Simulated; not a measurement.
# SiC (P6_3mc): Bi_C, q = 0

Wanted: the geometry of Bi_C at charge 0 in SiC (P6_3mc), and the states that it brings. We take a cell of 108 host atoms with 1 C taken out and 1 Bi put in.

Method: plane-wave PAW DFT, r2SCAN; relaxation and single points of a defect supercell.

## Step 1: Starting point

The cell holds 108 atoms: 54 Si, 53 C and 1 Bi. Its edges and angles: a = 9.236 Å, b = 9.236 Å, c = 15.108 Å, α = 90.0°, β = 90.0°, γ = 120.0°. It derives from SiC (space group P6_3mc). Nearest the centre at fractional (0.556, 0.444, 0.542): Bi59 at 0.00 Å, Si89 at 1.89 Å, Si53 at 1.89 Å, Si101 at 1.89 Å, Si51 at 1.89 Å, C23 at 3.08 Å, C47 at 3.08 Å, C11 at 3.08 Å.

Screening for the image-charge correction: ε∞ = (7.09, 7.09, 7.35), ε0 = (10.43, 10.43, 10.95), computed on the host (DFPT, PBEsol, on the r2SCAN cell), and a cell off the functional's own equilibrium shifts the ionic part.

The cell's shortest repeat is 9.2 Å.

The run is spin-polarised, with the moment locked to 1 μB.

## Step 2: Relaxation, r2SCAN

Each atom starts 0.05 Å or so off its site in a random direction: a symmetric start keeps its symmetry, and would miss off-centre moves and Jahn–Teller distortions. Forces are taken at one point at (¼, ¼, ¼). The electron count is odd, so at least one spin is unpaired; this run locks the moment at 1 μB.

The input, q0_M1.relax/input.yaml:

```yaml
crystal:
  lattice:
    - [3.07866498, 0.0, 0.0]
    - [-1.53933249, 2.66620208, 0.0]
    - [0.0, 0.0, 15.1078644]
  atoms:
    - { symbol: Si, position: [0.33333333, 0.66666667, 0.8329854] }
    - { symbol: Si, position: [0.66666667, 0.33333333, 0.3329854] }
    - { symbol: Si, position: [0.66666667, 0.33333333, 0.66650102] }
    - { symbol: Si, position: [0.33333333, 0.66666667, 0.16650102] }
    - { symbol: Si, position: [0.0, 0.0, 0.49972248] }
    - { symbol: Si, position: [0.0, 0.0, 0.99972248] }
    - { symbol: C, position: [0.0, 0.0, 0.87436694] }
    - { symbol: C, position: [0.0, 0.0, 0.37436694] }
    - { symbol: C, position: [0.33333333, 0.66666667, 0.70799668] }
    - { symbol: C, position: [0.66666667, 0.33333333, 0.20799668] }
    - { symbol: C, position: [0.66666667, 0.33333333, 0.54152848] }
    - { symbol: C, position: [0.33333333, 0.66666667, 0.04152848] }
  supercell: [3, 3, 1]
  defects: [{ substitution: { at: 58, symbol: Bi } }]
basis:
  ecutwfc: 500
  xc_grid: 2
hamiltonian:
  xc: r2scan
  pseudopotentials: { kind: paw, paw: { folder: soft_1 } }
kpoints:
  mp_grid: { grid: [1, 1, 1], shift: [0.25, 0.25, 0.25] }
magnetization:
  spin_polarized: true
  initial_magnetization: 1
  spin_locking: { lock_magnetization: hard }
scf:
  occupations: { method: fixed }
  max_iter: 80
output:
  forces: true
  charged_corrections:
    epsilon: [7.09, 7.09, 7.35]
    static_epsilon: [10.43, 10.43, 10.95]
relax:
  f_tol: 0.02
  max_steps: 80
  random_displacement: { amplitude: 0.05, seed: 9024 }
checkpoint:
  write: "../q0_M1.relax.run"
  compress: false
  write_wavefunctions: true
  write_every: 100000
```

Launch:

```sh
$ dft run input.yaml --threads 8 --pin off --max-ram 15073MiB --backend cpu --events-out ev --progress --plain --runs-dir out
```

Numbers of over 12 decimals in the logs are rounded to 6 here.

The program printed:

```text
[... repeated set-up lines and file paths are left out, and long positions are rounded to six places ...]
Warning: This run holds its total moment fixed (magnetization.spin_locking.lock_magnetization: hard) and mixes its density by anderson or broyden (scf.mixing.algorithm, typed or taken by auto). [...]
Engine: dft, aarch64-unknown-linux-gnu
Pseudopotentials: kind: paw
Pseudopotential: Si, paw, valence charge 4, recommended cutoff 500 eV (meta_gga), soft_1/Si.paw
Pseudopotential: C, paw, valence charge 4, recommended cutoff 500 eV (meta_gga), soft_1/C.paw
Pseudopotential: Bi, paw, valence charge 15, recommended cutoff 500 eV (meta_gga), soft_1/Bi.paw
Functional definition: r2SCAN
  parameter k0 = 0.174
  parameter k1 = 0.065
  parameter a1 = 4.9479
  exchange = r2scan_x(k0 = k0, k1 = k1, a1 = a1)
  correlation = r2scan_c
Crystal: 108 atoms, lattice volume = 1116.095 Å³
Basis set: ecut = 500 eV, 28399 PW (Γ), exchange–correlation on 144×144×240 points (8 copies of the dense FFT grid, shifted against one another)
Bands: 330, of which v1, the nominal top of the filled ones, is band 222 counted from 1 (221 counted from 0)
Symmetry: 1 space group operations
k-points: 1
Non-local potential: Si, projectors of the file, l = 0: 2, l = 1: 2, l = 2: 1
Non-local potential: C, projectors of the file, l = 0: 2, l = 1: 2, l = 2: 1
Non-local potential: Bi, projectors of the file, l = 0: 2, l = 1: 2, l = 2: 2, l = 3: 1
PAW form: soft (Blöchl's): semilocal exchange-correlation on the pseudo side does not see the compensation charge
PAW frozen core: Si, regenerated for the run's functional (the file was generated under x = pbe(κ = 0.804, μ = 0.219515), c = pbe(β = 0.066725))
PAW frozen core: C, regenerated for the run's functional (the file was generated under x = pbe(κ = 0.804, μ = 0.219515), c = pbe(β = 0.066725))
PAW frozen core: Bi, regenerated for the run's functional (the file was generated under x = pbe(κ = 0.804, μ = 0.219515), c = pbe(β = 0.066725))
PAW one-centre angular grid: Si, 302 points (default); XC on 160 Gauss nodes
PAW one-centre angular grid: C, 302 points (default); XC on 219 of its mesh's 2255 points in the sphere
PAW one-centre angular grid: Bi, 590 points (default); XC on 160 Gauss nodes
Initial density: superposition of atomic densities (chi_scale 0.1, normalization cell)
Starting moments: Σ|m| = 1 μB on 108 of 108 sites
Initial wavefunctions: pseudopotential atomic-orbital guess
Functional: x = r2scan, c = r2scan; τ floored in thin density (d = 2e-4 eV/Å³)
SCF iter   1: F=—  HF=-60335.751645 eV  |F-HF|=—  |Δ(HF+E_count)|=         —  Δρ=7.19e-2 (↑7.14e-2 ↓7.19e-2)  dr2=2.85e2  dr2_τ=7.44e0  dr2_m=4.52e-3  M=1.000 μB ∫|m|=1.001 μB  β_m=1.20  ethr=3.10e-3  ⟨swp⟩=6.0  Hψ=2682  notcnv=0  defer=210
preconditioner: auto → Resta (q_TF=auto, 2.339 Å⁻¹)  ε∞=3.8  [insulator: Δε(μ)=0.112 eV  Ē_g=13.783 eV  n_scr=244 (ndim 8)  ℏωp=23.1 eV  f_vac=0.000  ε∞_Penn≈3.8]
spin=Collinear: Resta preconditioning applied to the charge; magnetization (m = ρ↑ − ρ↓) channel mixes plain (no charge-response kernel on spin).
SCF iter   2: F=—  HF=-60280.034836 eV  |F-HF|=—  |Δ(HF+E_count)|=    5.57e1  Δρ=4.16e-2 (↑4.16e-2 ↓4.16e-2)  dr2=9.26e1  dr2_τ=3.87e-1  dr2_m=8.77e-4  M=1.000 μB ∫|m|=1.103 μB  β_m=1.20  ethr=3.10e-3  ⟨swp⟩=3.0  Hψ=1119  notcnv=0  defer=212  κ⁻¹=1.0e0(r=1)
SCF iter   3: F=—  HF=-60263.083517 eV  |F-HF|=—  |Δ(HF+E_count)|=    1.70e1  Δρ=1.58e-2 (↑1.58e-2 ↓1.58e-2)  dr2=7.70e0  dr2_τ=3.45e-2  dr2_m=3.06e-4  M=1.000 μB ∫|m|=1.194 μB  β_m=1.20  ethr=3.10e-3  ⟨swp⟩=3.0  Hψ=1007  notcnv=0  defer=211  κ⁻¹=6.1e-2(r=2)
SCF iter   4: F=—  HF=-60263.823563 eV  |F-HF|=—  |Δ(HF+E_count)|=   7.40e-1  Δρ=1.04e-2 (↑1.04e-2 ↓1.04e-2)  dr2=2.80e0  dr2_τ=1.48e-2  dr2_m=6.86e-5  M=1.000 μB ∫|m|=1.183 μB  β_m=1.20  ethr=1.74e-3  ⟨swp⟩=3.0  Hψ=1021  notcnv=0  defer=213  κ⁻¹=3.5e-3(r=3)
SCF iter   5: F=—  HF=-60264.294685 eV  |F-HF|=—  |Δ(HF+E_count)|=   4.71e-1  Δρ=1.19e-3 (↑1.18e-3 ↓1.19e-3)  dr2=6.54e-2  dr2_τ=8.99e-4  dr2_m=2.86e-4  M=1.000 μB ∫|m|=1.160 μB  β_m=1.20  ethr=6.31e-4  ⟨swp⟩=3.0  Hψ=893  notcnv=0  defer=213  κ⁻¹=1.0e-4(r=4)
SCF iter   6: F=—  HF=-60264.294882 eV  |F-HF|=—  |Δ(HF+E_count)|=   1.97e-4  Δρ=7.23e-4 (↑7.10e-4 ↓7.23e-4)  dr2=1.85e-2  dr2_τ=1.15e-4  dr2_m=4.67e-5  M=1.000 μB ∫|m|=1.159 μB  β_m=1.20  ethr=1.48e-5  ⟨swp⟩=4.0  Hψ=841  notcnv=0  defer=213  κ⁻¹=8.1e-5(r=5)
SCF iter   7: F=—  HF=-60264.297969 eV  |F-HF|=—  |Δ(HF+E_count)|=   3.09e-3  Δρ=4.15e-4 (↑4.15e-4 ↓4.11e-4)  dr2=4.28e-3  dr2_τ=2.83e-5  dr2_m=9.54e-6  M=1.000 μB ∫|m|=1.160 μB  β_m=1.20  ethr=4.18e-6  ⟨swp⟩=3.5  Hψ=934  notcnv=0  defer=213  κ⁻¹=9.3e-6(r=6)
SCF iter   8: F=—  HF=-60264.298750 eV  |F-HF|=—  |Δ(HF+E_count)|=   7.81e-4  Δρ=1.92e-4 (↑1.82e-4 ↓1.92e-4)  dr2=9.62e-4  dr2_τ=5.12e-6  dr2_m=1.67e-5  M=1.000 μB ∫|m|=1.159 μB  β_m=1.20  ethr=9.65e-7  ⟨swp⟩=2.0  Hψ=1097  notcnv=0  defer=213  κ⁻¹=3.7e-6(r=7)
SCF iter   9: F=—  HF=-60264.299236 eV  |F-HF|=—  |Δ(HF+E_count)|=   4.86e-4  Δρ=4.59e-5 (↑4.36e-5 ↓4.59e-5)  dr2=1.01e-4  dr2_τ=6.87e-7  dr2_m=7.84e-7  M=1.000 μB ∫|m|=1.159 μB  β_m=1.20  ethr=2.17e-7  ⟨swp⟩=2.5  Hψ=947  notcnv=0  defer=213  κ⁻¹=4.7e-7(r=8)
SCF iter  10: F=—  HF=-60264.299237 eV  |F-HF|=—  |Δ(HF+E_count)|=   1.04e-6  Δρ=2.06e-5 (↑2.00e-5 ↓2.06e-5)  dr2=1.41e-5  dr2_τ=9.15e-8  dr2_m=1.38e-7  M=1.000 μB ∫|m|=1.159 μB  β_m=1.20  ethr=2.29e-8  ⟨swp⟩=2.5  Hψ=883  notcnv=0  defer=213  κ⁻¹=2.3e-7(r=8)
SCF iter  11: F=-60264.299230 eV  HF=-60264.299232 eV  |F-HF|=1.49e-6  |Δ(HF+E_count)|=   4.99e-6  Δρ=1.11e-5 (↑1.07e-5 ↓1.11e-5)  dr2=3.27e-6  dr2_τ=2.10e-8  dr2_m=1.62e-8  M=1.000 μB ∫|m|=1.159 μB  ethr=2.26e-9  ⟨swp⟩=4.5  Hψ=1988  notcnv=0
SCF 1 converged in 11 iterations: F = -60264.299230 eV  dr2 = 3.27e-6
  greatest PAW one-centre occupation: 0.988 electrons in one spin orbital (limit 2), on the Bi atom at site 58 (counted from 0), in its partial waves of l = 2
relax step   1: F+E_penalty+E_count = -60264.29923049 eV  Δ(F+E_penalty+E_count) = +0.000e0 eV  max|allowed force component| = 2.668e1 eV/Å  Δτ_max = 0.0000 Å  (11 SCF iters, dr2 threshold 1.00e-5 eV, accepted)
[... the SCF cycles and remarks between the steps are left out from here to the last step ...]
relax step   2: F+E_penalty+E_count = -60278.99370082 eV  Δ(F+E_penalty+E_count) = -1.469e1 eV  max|allowed force component| = 1.184e1 eV/Å  Δτ_max = 0.1949 Å  (8 SCF iters, dr2 threshold 1.00e-4 eV, accepted)
relax step   3: F+E_penalty+E_count = -60286.35724998 eV  Δ(F+E_penalty+E_count) = -7.364e0 eV  max|allowed force component| = 3.236e0 eV/Å  Δτ_max = 0.1985 Å  (8 SCF iters, dr2 threshold 1.00e-4 eV, accepted)
relax step   4: F+E_penalty+E_count = -60287.40356076 eV  Δ(F+E_penalty+E_count) = -1.046e0 eV  max|allowed force component| = 8.090e-1 eV/Å  Δτ_max = 0.1802 Å  (8 SCF iters, dr2 threshold 1.00e-4 eV, accepted)
relax step   5: F+E_penalty+E_count = -60287.41659961 eV  Δ(F+E_penalty+E_count) = -1.304e-2 eV  max|allowed force component| = 6.996e-1 eV/Å  Δτ_max = 0.0982 Å  (7 SCF iters, dr2 threshold 4.09e-5 eV, accepted)
relax step   6: F+E_penalty+E_count = -60287.48459698 eV  Δ(F+E_penalty+E_count) = -6.800e-2 eV  max|allowed force component| = 3.007e-2 eV/Å  Δτ_max = 0.0500 Å  (6 SCF iters, dr2 threshold 3.06e-5 eV, accepted)
relax step   7: F+E_penalty+E_count = -60287.48459999 eV  Δ(F+E_penalty+E_count) = -3.010e-6 eV  max|allowed force component| = 3.100e-2 eV/Å  Δτ_max = 0.0000 Å  (5 SCF iters, accepted)
relax step   8: F+E_penalty+E_count = -60287.48505824 eV  Δ(F+E_penalty+E_count) = -4.582e-4 eV  max|allowed force component| = 2.500e-2 eV/Å  Δτ_max = 0.0031 Å  (8 SCF iters, accepted)
relax step   9: F+E_penalty+E_count = -60287.48510860 eV  Δ(F+E_penalty+E_count) = -5.036e-5 eV  max|allowed force component| = 4.670e-3 eV/Å  Δτ_max = 0.0009 Å  (5 SCF iters, dr2 threshold 4.06e-7 eV, accepted)
iter 1 solved again at ethr=7.12e-12 eV; its pass at ethr=3.10e-3 eV (dr2=3.16e-8 eV) is discarded
SCF iter   1: F=—  HF=-60287.485109 eV  |F-HF|=—  |Δ(HF+E_count)|=         —  Δρ=9.55e-7 (↑9.55e-7 ↓9.51e-7)  dr2=3.15e-8  dr2_τ=1.40e-10  dr2_m=4.08e-10  M=1.000 μB ∫|m|=1.209 μB  β_m=1.20  ethr=7.12e-12  ⟨swp⟩=1.0  Hψ=1486  notcnv=0  defer=205
SCF iter   2: F=-60287.485109 eV  HF=-60287.485109 eV  |F-HF|=1.22e-9  |Δ(HF+E_count)|=   4.74e-9  Δρ=7.06e-7 (↑7.06e-7 ↓6.98e-7)  dr2=1.79e-8  dr2_τ=6.59e-11  dr2_m=4.54e-11  M=1.000 μB ∫|m|=1.209 μB  ethr=7.12e-12  ⟨swp⟩=3.5  Hψ=1437  notcnv=0
SCF 10 converged in 2 iterations: F = -60287.485109 eV  dr2 = 1.79e-8
relax step  10: F+E_penalty+E_count = -60287.48510860 eV  Δ(F+E_penalty+E_count) = -4.336e-9 eV  max|allowed force component| = 4.638e-3 eV/Å  Δτ_max = 0.0000 Å  (2 SCF iters, accepted)
NSCF: frozen V_eff on 1 k-points
the band table was solved once a step of the walk had ended and its energy, with any forces and stress, was formed, with the checks that follow a solve (3463 applications of the Hamiltonian). They found nothing against the state; [...]
iter 1 solved again at ethr=4.03e-12 eV; its pass at ethr=3.10e-3 eV (dr2=1.79e-8 eV) is discarded
SCF iter   1: F=—  HF=-60287.485109 eV  |F-HF|=—  |Δ(HF+E_count)|=         —  Δρ=7.06e-7 (↑7.06e-7 ↓6.98e-7)  dr2=1.79e-8  dr2_τ=6.59e-11  dr2_m=4.64e-11  M=1.000 μB ∫|m|=1.209 μB  β_m=1.20  ethr=4.03e-12  ⟨swp⟩=1.0  Hψ=1834  notcnv=0
SCF iter   2: F=-60287.485109 eV  HF=-60287.485109 eV  |F-HF|=1.38e-9  |Δ(HF+E_count)|=   1.94e-9  Δρ=5.28e-7 (↑5.28e-7 ↓5.25e-7)  dr2=9.94e-9  dr2_τ=3.76e-11  dr2_m=4.04e-12  M=1.000 μB ∫|m|=1.209 μB  ethr=4.03e-12  ⟨swp⟩=2.5  Hψ=1115  notcnv=0
SCF 11 converged in 2 iterations: F = -60287.485109 eV  dr2 = 9.94e-9
NSCF: frozen V_eff on 1 k-points
the band table was solved once a step of the walk had ended and its energy, with any forces and stress, was formed, with the checks that follow a solve (2124 applications of the Hamiltonian). They found nothing against the state; [...]
SCF converged after 2 iterations
Stability not checked: this state was not tested for a lower state beside it, because the mixer in use, unlike msr1, does not test its closes by its own steps (another_mixer; see scf.mixing.algorithm and scf.lower_state_search)
Magnetization: 1.0000 μB (222.0000 up, 221.0000 down)
Absolute magnetization: 1.2130 μB (∫|ρ↑−ρ↓|, with the PAW one-centre terms)
Spin contamination: 0.0067 ħ² per cell (⟨S²⟩ above its minimum at these occupations)
Per-site moments (μB) at R_I (Å): [(0.00138618, 0.776096), (0.00234084, 0.768977), (0.00420525, 0.775069), [... 105 left out ...]
Free energy (F): -60287.485109 eV
Harris-Foulkes:  -60287.485109 eV  (|F-HF|=1.38e-9)
Internal energy: -60287.485109 eV  (E = F + TS)
E sigma→0 (E₀):  -60287.485109 eV
Fermi energy:    11.973347 (↑ 11.973347, ↓ 10.180593) eV
--- Per-component energies (eV) ---
  E_band       = 1377.663390
  E_kinetic    = 7426.321730
  E_local      = -6474.758808  (includes V_loc(G=0)·N_el)
  E_nonlocal   = 2773.991964
  E_hartree    = 2310.256274
  E_xc         = -5586.648405
  E_vxc        = -6460.678663  (∫ρ·V_xc dr)
  E_paw        = -44068.329872  (= ΣΔE_a)
  E_vpaw       = -810.831054  (= ΣTr[D̂ρ^β])
  E_aug_tail   = 0.000948  (compensation charges beyond the density's cutoff)
  E_vtau       = 303.104789  (kinetic-family band-sum trace: ∫τ·v_τ [+ j·A + Jᵃ·Aᵃ] dr)
  E_ewald      = -16663.753899
  E_core_change = -4.565042  (= ΣΔE_core)
  E_smearing   = -0.000000  (= −TS)
  E_closure    = 0.000000  (closes the sum)
  Σ components = -60287.485109   (vs F -60287.485109, Δ=0.00e0)
--- Forces (eV/Å), atoms counted from 1 ---
  atom   1  Si     0.00015461    -0.00052222    -0.00065692
  atom   2  Si     0.00052960    -0.00049857     0.00026000
  [... 8 atoms left out ...]
  atom  11  C      0.00007514    -0.00084083    -0.00050734
  [... 11 atoms left out ...]
  atom  23  C      0.00090968     0.00019311    -0.00027859
  [... 23 atoms left out ...]
  atom  47  C     -0.00129830    -0.00129242     0.00159673
  [... 3 atoms left out ...]
  atom  51  Si    -0.00238967     0.00257429    -0.00495359
  [... 1 atom left out ...]
  atom  53  Si     0.00240871     0.00233488     0.00153871
  [... 5 atoms left out ...]
  atom  59  Bi     0.00054017    -0.00071381     0.00016489
  [... 11 atoms left out ...]
  atom  71  C      0.00156932    -0.00033820    -0.00034107
  [... 17 atoms left out ...]
  atom  89  Si    -0.00039121    -0.00033396    -0.00085273
  [... 11 atoms left out ...]
  atom 101  Si    -0.00096911    -0.00372948     0.00145008
  [... 5 atoms left out ...]
  atom 107  C      0.00052466     0.00019980    -0.00120192
  [... 1 atom left out ...]
  max |Σ_I F_I| component: 3.50e-2 eV/Å
--- Band table (eV) ---
  k-point 0 ↑: bands = ["-12.2879", "-12.2800", "-12.2757", "-12.1151", [... 322 left out ...] "18.4269", "18.4762", "18.5187", "18.5345"]
  k-point 0 ↓: bands = ["-12.2814", "-12.2743", "-12.2704", "-12.1097", [... 322 left out ...] "18.4457", "18.4917", "18.5356", "18.5506"]
--- Relaxed structure (10 steps of the walk, 10 accepted, 0 SCFs on fresh bases) ---
  F+E_penalty+E_count = -60287.48510860 eV   max|allowed force component| = 4.638e-3 eV/Å
  atoms:
    - { symbol: Si, position: [0.111652, 0.221134, 0.833162] }
    - { symbol: Si, position: [0.219404, 0.109001, 0.329025] }
    [... 8 atoms left out ...]
    - { symbol: C, position: [0.215834, 0.103251, 0.542252] }
    [... 11 atoms left out ...]
    - { symbol: C, position: [0.215537, 0.445523, 0.542006] }
    [... 23 atoms left out ...]
    - { symbol: C, position: [0.553397, 0.104095, 0.541607] }
    [... 3 atoms left out ...]
    - { symbol: Si, position: [0.555763, 0.443836, 0.701067] }
    [... 1 atom left out ...]
    - { symbol: Si, position: [0.279254, 0.305735, 0.488592] }
    [... 5 atoms left out ...]
    - { symbol: Bi, position: [0.553012, 0.446774, 0.545096] }
    [... 11 atoms left out ...]
    - { symbol: C, position: [0.554077, 0.784056, 0.542016] }
    [... 17 atoms left out ...]
    - { symbol: Si, position: [0.689432, 0.309913, 0.489189] }
    [... 11 atoms left out ...]
    - { symbol: Si, position: [0.694071, 0.720547, 0.488618] }
    [... 5 atoms left out ...]
    - { symbol: C, position: [0.896508, 0.783798, 0.542296] }
    [... 1 atom left out ...]
```

The job ended after 5 min (8 threads of Arm Neoverse V2, shared host; peak memory 5.5 GiB; 38 min of CPU time).

The steps of the relaxation:

| step | energy less that of the first step (eV) | largest force component (eV/Å) |
| --- | --- | --- |
| 1 | 0.0000 | 26.6828 |
| 2 | -14.6945 | 11.8391 |
| 3 | -22.0580 | 3.2356 |
| 4 | -23.1043 | 0.8090 |
| 5 | -23.1174 | 0.6996 |
| 6 | -23.1854 | 0.0301 |
| 7 | -23.1854 | 0.0310 |
| 8 | -23.1858 | 0.0250 |
| 9 | -23.1859 | 0.0047 |
| 10 | -23.1859 | 0.0046 |

The atoms that moved most (Å, from the sites as typed, ahead of the random displacement, the mean shift of all atoms taken out):

```csv
atom,dx,dy,dz,length
Si51,0.006,-0.003,0.524,0.524
Si101,0.006,0.432,-0.166,0.463
Si53,-0.371,-0.219,-0.167,0.462
Si89,0.320,-0.186,-0.158,0.402
C45,0.006,-0.070,0.102,0.124
C93,0.064,0.030,0.102,0.124
C57,-0.051,0.029,0.104,0.119
C104,-0.009,0.063,-0.096,0.115
```

The largest force component ends at 0.0046 eV/Å, within the tolerance of 0.02 eV/Å. The energy fell by 23.19 eV, counted from the randomly displaced start.

Neighbours of Bi59 at the end:

| atom | distance (Å) |
| --- | --- |
| Si89 | 2.343 |
| Si101 | 2.350 |
| Si53 | 2.351 |
| Si51 | 2.357 |
| C71 | 3.111 |
| C23 | 3.112 |
| C57 | 3.131 |
| C107 | 3.143 |
| C11 | 3.144 |
| C95 | 3.166 |
| C47 | 3.167 |
| C93 | 3.170 |
| C45 | 3.171 |

[end of part 1 of 2]

[Logs are printed without paths, hosts, clocks, repeated set-up lines and the standing remarks that a program may print on its own settings, such as how far it seeks lower states.]

[Hosts, paths, dates, database ids (printed as entryN), source tags and the programs' standing remarks are cut or masked in the printed files.]

[A defect's name tells the site on which it was built; relaxed atoms can leave that site.]

[For some hosts the program warned that the k-mesh of the response run may be too coarse for force constants and the static dielectric constant; such warnings are not shown here.]
